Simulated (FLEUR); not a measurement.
## CrSe2: from one collinear state to anisotropy and spiral energies

Aim: the anisotropy and spiral energies of CrSe2 from single passes in the potential of one collinear state.

Program: FLEUR MaX-R8.1. Level of theory: PBE; all-electron FLAPW, Dirac cores, scalar-relativistic bands. Results are calculated unless marked as measured.

This is a report of a sequence of runs, with most program output left out.

## (1) The structure

The structure is trigonal, space group P-3m1 (No. 164). Conventional cell: a = 3.528 Å, b = 3.528 Å, c = 5.773 Å, α = 90.00°, β = 90.00°, γ = 120.00°. Nearest to Cr lie 6 Se at 2.49 Å. Nearest to Se lie 3 Cr at 2.49 Å. Farther neighbours and most contacts between anions are not listed.

As a file:

```xyz
3
Lattice="3.5281 0.0000 0.0000 -1.7640 3.0554 0.0000 0.0000 0.0000 5.7730" Properties=species:S:1:pos:R:3 pbc="T T T"
Cr    0.0000    0.0000    0.0000
Se    1.7640    1.0185    4.3462
Se    0.0000    2.0369    1.4268
```

The cell comes from a database of computed structures and need not be the stable phase.

## (2) Reference state

The force theorems are single passes in this state's potential, so it has to be converged first.

No symmetry is used, so that later steps may turn the spins freely; k and −k are joined. inpgen writes inp.xml from crystal.txt; cutoffs, mixing, functional, smearing and local orbitals are then set in the file. The k list scf (kpts.xml, not shown) is a Γ-centred 6×6×6 mesh; where the ranks do not divide the number of points, some are split in two of half the weight.

inp.xml

```
<?xml version="1.0" encoding="UTF-8" standalone="no"?>
<fleurInput fleurInputVersion="0.39">
   <comment>
      CrSe2
   </comment>
   <calculationSetup>
      <cutoffs Kmax="3.6" Gmax="10.8" GmaxXC="10.8" numbands="0"/>
      <scfLoop itmax="90" minDistance="0.00002" maxIterBroyd="15" imix="Anderson" alpha="0.05" precondParam="0.0" spinf="2.0" sdNocoIR="T"/>
      <coreElectrons ctail="F" frcor="F" kcrel="0" coretail_lmax="0"/>
      <xcFunctional name="pbe" relativisticCorrections="F"/>
      <magnetism jspins="2" l_noco="F" l_ss="F">
         <qss>0.0 0.0 0.0</qss>
         <mtNocoParams l_mperp="F" l_mtNocoPot="F" l_relaxSQA="F" mag_mixing_scheme="0" mix_RelaxWeightOffD="1.0" l_constrained="F" mix_constr="1.0"/>
         <sourceFreeMag l_sourceFree="F" l_scaleMag="F" mag_scale="1.0"/>
      </magnetism>
      <soc l_soc="F" theta="0.0" phi="0.0" spav="F"/>
      <expertModes spex="0" secvar="F"/>
      <geometryOptimization l_f="F" forcealpha="1.0" forcemix="BFGS" epsdisp="0.00001" epsforce="0.00001"/>
      <ldaU l_linMix="F" mixParam="0.05" spinf="1.0"/>
   </calculationSetup>
   <cell>
      <bzIntegration valenceElectrons="46.0" mode="hist" fermiSmearingEnergy="0.00293995">
         <kPointListSelection listName="scf"/>
         <xi:include xmlns:xi="http://www.w3.org/2001/XInclude" href="kpts.xml"> </xi:include>
      </bzIntegration>
      <xi:include xmlns:xi="http://www.w3.org/2001/XInclude" href="sym.xml"> </xi:include>
      <bulkLattice scale="1.0">
         <bravaisMatrix>
            <row-1>    6.6670781183330181     0.0000000000188973     0.0000000000000000</row-1>
            <row-2>   -3.3335390591665091     5.7738590194852479     0.0000000000000000</row-2>
            <row-3>    0.0000000000000000     0.0000000000000000    10.9094396806507401</row-3>
         </bravaisMatrix>
      </bulkLattice>
   </cell>
   <atomSpecies>
      <species name="Chromium (3.000" element="Cr" atomicNumber="24">
         <mtSphere radius="2.29" gridPoints="757" logIncrement="0.016"/>
         <atomicCutoffs lmax="8" lnonsphr="6"/>
         <electronConfig flipSpins="F">
            <coreConfig>(1s1/2) (2s1/2) (2p1/2) (2p3/2)</coreConfig>
            <valenceConfig>(3s1/2) (3p1/2) (3p3/2) (4s1/2) (3d3/2) (3d5/2)</valenceConfig>
            <stateOccupation state="(4s1/2)" spinUp="0.5" spinDown="0.5"/>
            <stateOccupation state="(3d3/2)" spinUp="1.0" spinDown="1.0"/>
            <stateOccupation state="(3d5/2)" spinUp="3.0" spinDown="0.0"/>
         </electronConfig>
         <energyParameters s="4" p="4" d="3" f="4"/>
         <lo type="SCLO" l="0" n="3" eDeriv="0"/>
         <lo type="SCLO" l="1" n="3" eDeriv="0"/>
      </species>
      <species name="Selenium (Se)" element="Se" atomicNumber="34">
         <mtSphere radius="2.29" gridPoints="757" logIncrement="0.016"/>
         <atomicCutoffs lmax="8" lnonsphr="6"/>
         <electronConfig flipSpins="F">
            <coreConfig>(1s1/2) (2s1/2) (2p1/2) (2p3/2) (3s1/2) (3p1/2) (3p3/2)</coreConfig>
            <valenceConfig>(4s1/2) (3d3/2) (3d5/2) (4p1/2) (4p3/2)</valenceConfig>
            <stateOccupation state="(4p1/2)" spinUp="0.666667" spinDown="0.666667"/>
            <stateOccupation state="(4p3/2)" spinUp="1.333333" spinDown="1.333333"/>
         </electronConfig>
         <energyParameters s="4" p="4" d="3" f="4"/>
      </species>
   </atomSpecies>
   <atomGroups>
      <atomGroup species="Chromium (3.000">
         <relPos label="                   1">.0000000000 .0000000000 .0000000000</relPos>
         <force calculate="T" relaxXYZ="TTT"/>
         <nocoParams  alpha="0.0" beta="0.0"/>
      </atomGroup>
      <atomGroup species="Selenium (Se)">
         <relPos label="                   2">-1.000/3.000 1.000/3.000 -.2471489900</relPos>
         <force calculate="T" relaxXYZ="TTT"/>
         <nocoParams  alpha="0.0" beta="0.0"/>
      </atomGroup>
      <atomGroup species="Selenium (Se)">
         <relPos label="                   3">1.000/3.000 -1.000/3.000 .2471489900</relPos>
         <force calculate="T" relaxXYZ="TTT"/>
         <nocoParams  alpha="0.0" beta="0.0"/>
      </atomGroup>
   </atomGroups>
   <output dos="F" band="F" slice="F">
      <bandDOS minEnergy="-.5*Htr" maxEnergy="0.5*Htr" sigma="0.015" storeEVData="T"/>
      <plotting iplot="0" polar="F">
         <plot TwoD="T" vec1="  1.0  0.0  0.0" vec2="  0.0  1.0  0.0" vec3="  0.0  0.0  1.0" zero="  0.0  0.0  0.0" file="plot"/>
      </plotting>
      <moessbauerParams electricFieldGradient="F" isomerShift="F" coreHyperfine="F" valenceHyperfine="F"/>
   </output>
</fleurInput>
```

crystal.txt

```
CrSe2
&input film=F cartesian=F /
3.52806580358  0.00000000001  0.00000000000
-1.76403290179  3.05539461212  0.00000000000
0.00000000000  0.00000000000  5.77302686280
1.8897261246
1.0 1.0 1.0

3
24 0.00000000000  0.00000000000  0.00000000000 : 3.000
34 0.66666666667  0.33333333333  0.75285101000
34 0.33333333333  0.66666666667  0.24714899000

&kpt div1=6 div2=6 div3=6 gamma=T /
```

The run is started by

```sh
$ OMP_NUM_THREADS=1 inpgen -f crystal.txt -nosym -noco > inpgen.log  # inp.xml is then edited as shown
$ OMP_NUM_THREADS=1 mpirun -n 4 fleur_MPI > fleur.log
```

The job ended after 2 min (4 MPI ranks of Arm Neoverse V1, shared host; peak memory 0.56 GiB).

Spin moment in the muffin-tin sphere by atom:

| atom | spin moment in the muffin-tin sphere (μB) |
| --- | --- |
| Cr1 | 2.57 |
| Se2 | -0.20 |
| Se3 | -0.20 |

Numbers from this step:

| Property | Result |
| --- | --- |
| free energy | -160856.6703 eV |
| program's band gap on this mesh (in a metal only a level spacing) | 0 eV |
| magnetization | 2.243 μB |
| final state | ferromagnetic, with opposed induced moments |

After 23 cycles the largest moment stands at 2.57 μB.

## (3) Anisotropy by the force theorem, rung 1

Anisotropy is a small difference, so it is taken from sums over occupied states at a frozen potential, where most errors cancel.

One pass with spin–orbit coupling for each direction, from the saved density. Inversion lets half of the mesh serve, which the program's warning doesn't know. The k list mae (kpts.xml, not shown) is a Γ-centred 12×12×6 mesh.

inp.xml: that of step 2 with these lines changed.

```diff
@@ -6,4 +6,4 @@
    <calculationSetup>
-      <cutoffs Kmax="3.6" Gmax="10.8" GmaxXC="10.8" numbands="0"/>
-      <scfLoop itmax="90" minDistance="0.00002" maxIterBroyd="15" imix="Anderson" alpha="0.05" precondParam="0.0" spinf="2.0" sdNocoIR="T"/>
+      <cutoffs Kmax="3.6" Gmax="10.8" GmaxXC="10.8" numbands="70"/>
+      <scfLoop itmax="1" minDistance="0.00002" maxIterBroyd="15" imix="Anderson" alpha="0.05" precondParam="0.0" spinf="2.0" sdNocoIR="T"/>
       <coreElectrons ctail="F" frcor="F" kcrel="0" coretail_lmax="0"/>
@@ -15,3 +15,3 @@
       </magnetism>
-      <soc l_soc="F" theta="0.0" phi="0.0" spav="F"/>
+      <soc l_soc="T" theta="0.0" phi="0.0" spav="F"/>
       <expertModes spex="0" secvar="F"/>
@@ -22,3 +22,3 @@
       <bzIntegration valenceElectrons="46.0" mode="hist" fermiSmearingEnergy="0.00293995">
-         <kPointListSelection listName="scf"/>
+         <kPointListSelection listName="mae"/>
          <xi:include xmlns:xi="http://www.w3.org/2001/XInclude" href="kpts.xml"> </xi:include>
@@ -85,2 +85,5 @@
    </output>
+   <forceTheorem>
+      <MAE theta="0.0 1.5707963 1.5707963 0.5235988 1.0471976" phi="0.0 0.0 0.5235988 0.0 0.0"/>
+   </forceTheorem>
 </fleurInput>
```

The run is started by

```sh
$ OMP_NUM_THREADS=1 mpirun -n 4 fleur_MPI -warn_only > fleur.log
```

It took 1.9 min on 4 MPI ranks; peak memory 0.98 GiB; 7.6 min of CPU time.

Anisotropy energies, by row:

| axis | x | y | z | band energy less the first axis' (meV a cell) |
| --- | --- | --- | --- | --- |
| [001] | 0 | 0 | 1 | 0 |
| [100] | 1 | 0 | 0 | 0.3598 |
| [210] | 0.866 | 0.5 | 0 | 0.3567 |
| 30 degrees from [001] toward [100] | 0.5 | 0 | 0.866 | 0.1128 |
| 60 degrees from [001] toward [100] | 0.866 | 0 | 0.5 | 0.2925 |

Indices are those of the standard conventional cell; x, y, z give the same directions in the axes of the input.

## (4) Energy against the direction of the moments, rung 2

A second rung shows how far the first can be trusted.

inp.xml: that of step 3 with these lines changed.

```diff
@@ -6,3 +6,3 @@
    <calculationSetup>
-      <cutoffs Kmax="3.6" Gmax="10.8" GmaxXC="10.8" numbands="70"/>
+      <cutoffs Kmax="3.6" Gmax="10.8" GmaxXC="10.8" numbands="130"/>
       <scfLoop itmax="1" minDistance="0.00002" maxIterBroyd="15" imix="Anderson" alpha="0.05" precondParam="0.0" spinf="2.0" sdNocoIR="T"/>
```

Wall time 3.3 min (4 MPI ranks); peak memory 1.6 GiB; 13 min of CPU time.

Anisotropy energies, by row:

| axis | x | y | z | band energy less the first axis' (meV a cell) |
| --- | --- | --- | --- | --- |
| [001] | 0 | 0 | 1 | 0 |
| [100] | 1 | 0 | 0 | 0.3597 |
| [210] | 0.866 | 0.5 | 0 | 0.3565 |
| 30 degrees from [001] toward [100] | 0.5 | 0 | 0.866 | 0.113 |
| 60 degrees from [001] toward [100] | 0.866 | 0 | 0.5 | 0.2925 |

## (5) Cone spirals

A narrow cone is a small rotation, for which the force theorem holds; spirals of any q fit in this cell.

All spins tilt by 20° and precess with wavevector q. The points are the irreducible ones of a 4×4×2 mesh. The k list spirals (kpts.xml, not shown) is a Γ-centred 8×8×4 mesh.

inp.xml: that of step 4 with these lines changed.

```diff
@@ -6,3 +6,3 @@
    <calculationSetup>
-      <cutoffs Kmax="3.6" Gmax="10.8" GmaxXC="10.8" numbands="130"/>
+      <cutoffs Kmax="3.6" Gmax="10.8" GmaxXC="10.8" numbands="0"/>
       <scfLoop itmax="1" minDistance="0.00002" maxIterBroyd="15" imix="Anderson" alpha="0.05" precondParam="0.0" spinf="2.0" sdNocoIR="T"/>
@@ -10,3 +10,3 @@
       <xcFunctional name="pbe" relativisticCorrections="F"/>
-      <magnetism jspins="2" l_noco="F" l_ss="F">
+      <magnetism jspins="2" l_noco="T" l_ss="T">
          <qss>0.0 0.0 0.0</qss>
@@ -15,3 +15,3 @@
       </magnetism>
-      <soc l_soc="T" theta="0.0" phi="0.0" spav="F"/>
+      <soc l_soc="F" theta="0.0" phi="0.0" spav="F"/>
       <expertModes spex="0" secvar="F"/>
@@ -22,3 +22,3 @@
       <bzIntegration valenceElectrons="46.0" mode="hist" fermiSmearingEnergy="0.00293995">
-         <kPointListSelection listName="mae"/>
+         <kPointListSelection listName="spirals"/>
          <xi:include xmlns:xi="http://www.w3.org/2001/XInclude" href="kpts.xml"> </xi:include>
@@ -65,3 +65,3 @@
          <force calculate="T" relaxXYZ="TTT"/>
-         <nocoParams  alpha="0.0" beta="0.0"/>
+         <nocoParams  alpha="0.0" beta="0.3490659"/>
       </atomGroup>
@@ -70,3 +70,3 @@
          <force calculate="T" relaxXYZ="TTT"/>
-         <nocoParams  alpha="0.0" beta="0.0"/>
+         <nocoParams  alpha="0.0" beta="0.3490659"/>
       </atomGroup>
@@ -75,3 +75,3 @@
          <force calculate="T" relaxXYZ="TTT"/>
-         <nocoParams  alpha="0.0" beta="0.0"/>
+         <nocoParams  alpha="0.0" beta="0.3490659"/>
       </atomGroup>
@@ -86,3 +86,12 @@
    <forceTheorem>
-      <MAE theta="0.0 1.5707963 1.5707963 0.5235988 1.0471976" phi="0.0 0.0 0.5235988 0.0 0.0"/>
+      <spinSpiralDispersion>
+         <q>0.00000000 0.00000000 0.00000000</q>
+         <q>0.00000000 0.00000000 0.50000000</q>
+         <q>0.00000000 0.25000000 0.00000000</q>
+         <q>0.00000000 0.25000000 0.50000000</q>
+         <q>0.00000000 0.50000000 0.00000000</q>
+         <q>0.00000000 0.50000000 0.50000000</q>
+         <q>0.25000000 0.25000000 0.00000000</q>
+         <q>0.25000000 0.25000000 0.50000000</q>
+      </spinSpiralDispersion>
    </forceTheorem>
```

Wall time 4.2 min (4 MPI ranks); peak memory 0.79 GiB.

Spiral energies, by row:

| q1 | q2 | q3 | band energy less that at q = 0 (meV a cell) |
| --- | --- | --- | --- |
| 0 | 0 | 0 | 0 |
| 0 | 0 | 0.5 | 4.495 |
| 0 | 0.25 | 0 | 8.422 |
| 0 | 0.25 | 0.5 | 11.39 |
| 0 | 0.5 | 0 | 10.93 |
| 0 | 0.5 | 0.5 | 12.21 |
| 0.25 | 0.25 | 0 | 12.2 |
| 0.25 | 0.25 | 0.5 | 13.11 |

## (6) Spirals along a path, cone 90°

A path through the zone shows where the energy has its minimum.

The k list path (kpts.xml, not shown) is a Γ-centred 8×8×4 mesh.

inp.xml: that of step 5 with these lines changed.

```diff
@@ -22,3 +22,3 @@
       <bzIntegration valenceElectrons="46.0" mode="hist" fermiSmearingEnergy="0.00293995">
-         <kPointListSelection listName="spirals"/>
+         <kPointListSelection listName="path"/>
          <xi:include xmlns:xi="http://www.w3.org/2001/XInclude" href="kpts.xml"> </xi:include>
@@ -65,3 +65,3 @@
          <force calculate="T" relaxXYZ="TTT"/>
-         <nocoParams  alpha="0.0" beta="0.3490659"/>
+         <nocoParams  alpha="0.0" beta="1.5707963"/>
       </atomGroup>
@@ -70,3 +70,3 @@
          <force calculate="T" relaxXYZ="TTT"/>
-         <nocoParams  alpha="0.0" beta="0.3490659"/>
+         <nocoParams  alpha="0.0" beta="1.5707963"/>
       </atomGroup>
@@ -75,3 +75,3 @@
          <force calculate="T" relaxXYZ="TTT"/>
-         <nocoParams  alpha="0.0" beta="0.3490659"/>
+         <nocoParams  alpha="0.0" beta="1.5707963"/>
       </atomGroup>
@@ -88,9 +88,12 @@
          <q>0.00000000 0.00000000 0.00000000</q>
+         <q>0.25000000 0.00000000 0.00000000</q>
+         <q>0.50000000 0.00000000 0.00000000</q>
+         <q>0.41666667 0.16666667 0.00000000</q>
+         <q>0.33333333 0.33333333 0.00000000</q>
+         <q>0.16666667 0.16666667 0.00000000</q>
+         <q>0.00000000 0.00000000 0.00000000</q>
+         <q>0.00000000 0.00000000 0.25000000</q>
          <q>0.00000000 0.00000000 0.50000000</q>
-         <q>0.00000000 0.25000000 0.00000000</q>
-         <q>0.00000000 0.25000000 0.50000000</q>
-         <q>0.00000000 0.50000000 0.00000000</q>
-         <q>0.00000000 0.50000000 0.50000000</q>
-         <q>0.25000000 0.25000000 0.00000000</q>
-         <q>0.25000000 0.25000000 0.50000000</q>
+         <q>0.25000000 0.00000000 0.50000000</q>
+         <q>0.50000000 0.00000000 0.50000000</q>
       </spinSpiralDispersion>
```

The job ended after 5.8 min (4 MPI ranks; peak memory 0.79 GiB).

## (7) Spiral dispersion

Wavevectors, in fractions of the reciprocal vectors: (0, 0, 0); (0.25, 0, 0); (0.5, 0, 0); (0.417, 0.167, 0); (0.333, 0.333, 0); (0.167, 0.167, 0); (0, 0, 0); (0, 0, 0.25); (0, 0, 0.5); (0.25, 0, 0.5); (0.5, 0, 0.5). Straight legs join the named points.

Energy less that at q = 0, over sin^2 of the cone, cone 90 degrees against path:

| path (Å⁻¹) | energy less that at q = 0, over sin^2 of the cone, cone 90 degrees (meV a magnetic atom) |
| --- | --- |
| 0.00 | 0 |
| 0.51 | 82.5 |
| 1.03 | 108 |
| 1.33 | 119 |
| 1.62 | 126 |
| 2.22 | 99.8 |
| 2.81 | 0 |
| 3.08 | 14.2 |
| 3.35 | 33.7 |
| 3.87 | 117 |
| 4.38 | 121 |

## (8) Outcome

```yaml
reference_state: ferromagnetic, with opposed induced moments
largest_sphere_moment: 2.57 μB
easy_direction_of_those_tried: [001]
energy_along_100_less_001_force_theorem: 0.360 meV a primitive cell
lowest_spiral_on_the_path: (0, 0, 0), 0 meV a magnetic atom
```

By the force theorem the moments prefer [001]; shape anisotropy is not in it. The difference for the second direction goes from 0.36 meV (mesh 12×12×6, 72 states after the program raised numbands, 7.6 min of CPU time) to 0.36 meV (mesh 12×12×6, 130 states, 13 min). No spiral on the path lies under the state at q = 0. The force theorem is less sure for large cones, and points off the k mesh carry noise, which the division by sin² enlarges for narrow cones. The state was typed, and no other order was converged beside it, so it need not be the ground state. With a GGA the program warns that turned spins are meant for the LDA, so these energies are in some doubt.

[Logs and program files are shortened in this print: banners, set-up blocks, solver, clock and traceback lines can be left out without a mark of their own.]

[Logs are printed without paths, hosts, clocks, repeated set-up lines and the standing remarks that a program may print on its own settings, such as how far it seeks lower states.]

[Hosts, paths, dates, database ids (printed as entryN), source tags and the programs' standing remarks are cut or masked in the printed files.]

[Where a cell is said to come from a database of computed structures, the database is the Materials Project.]
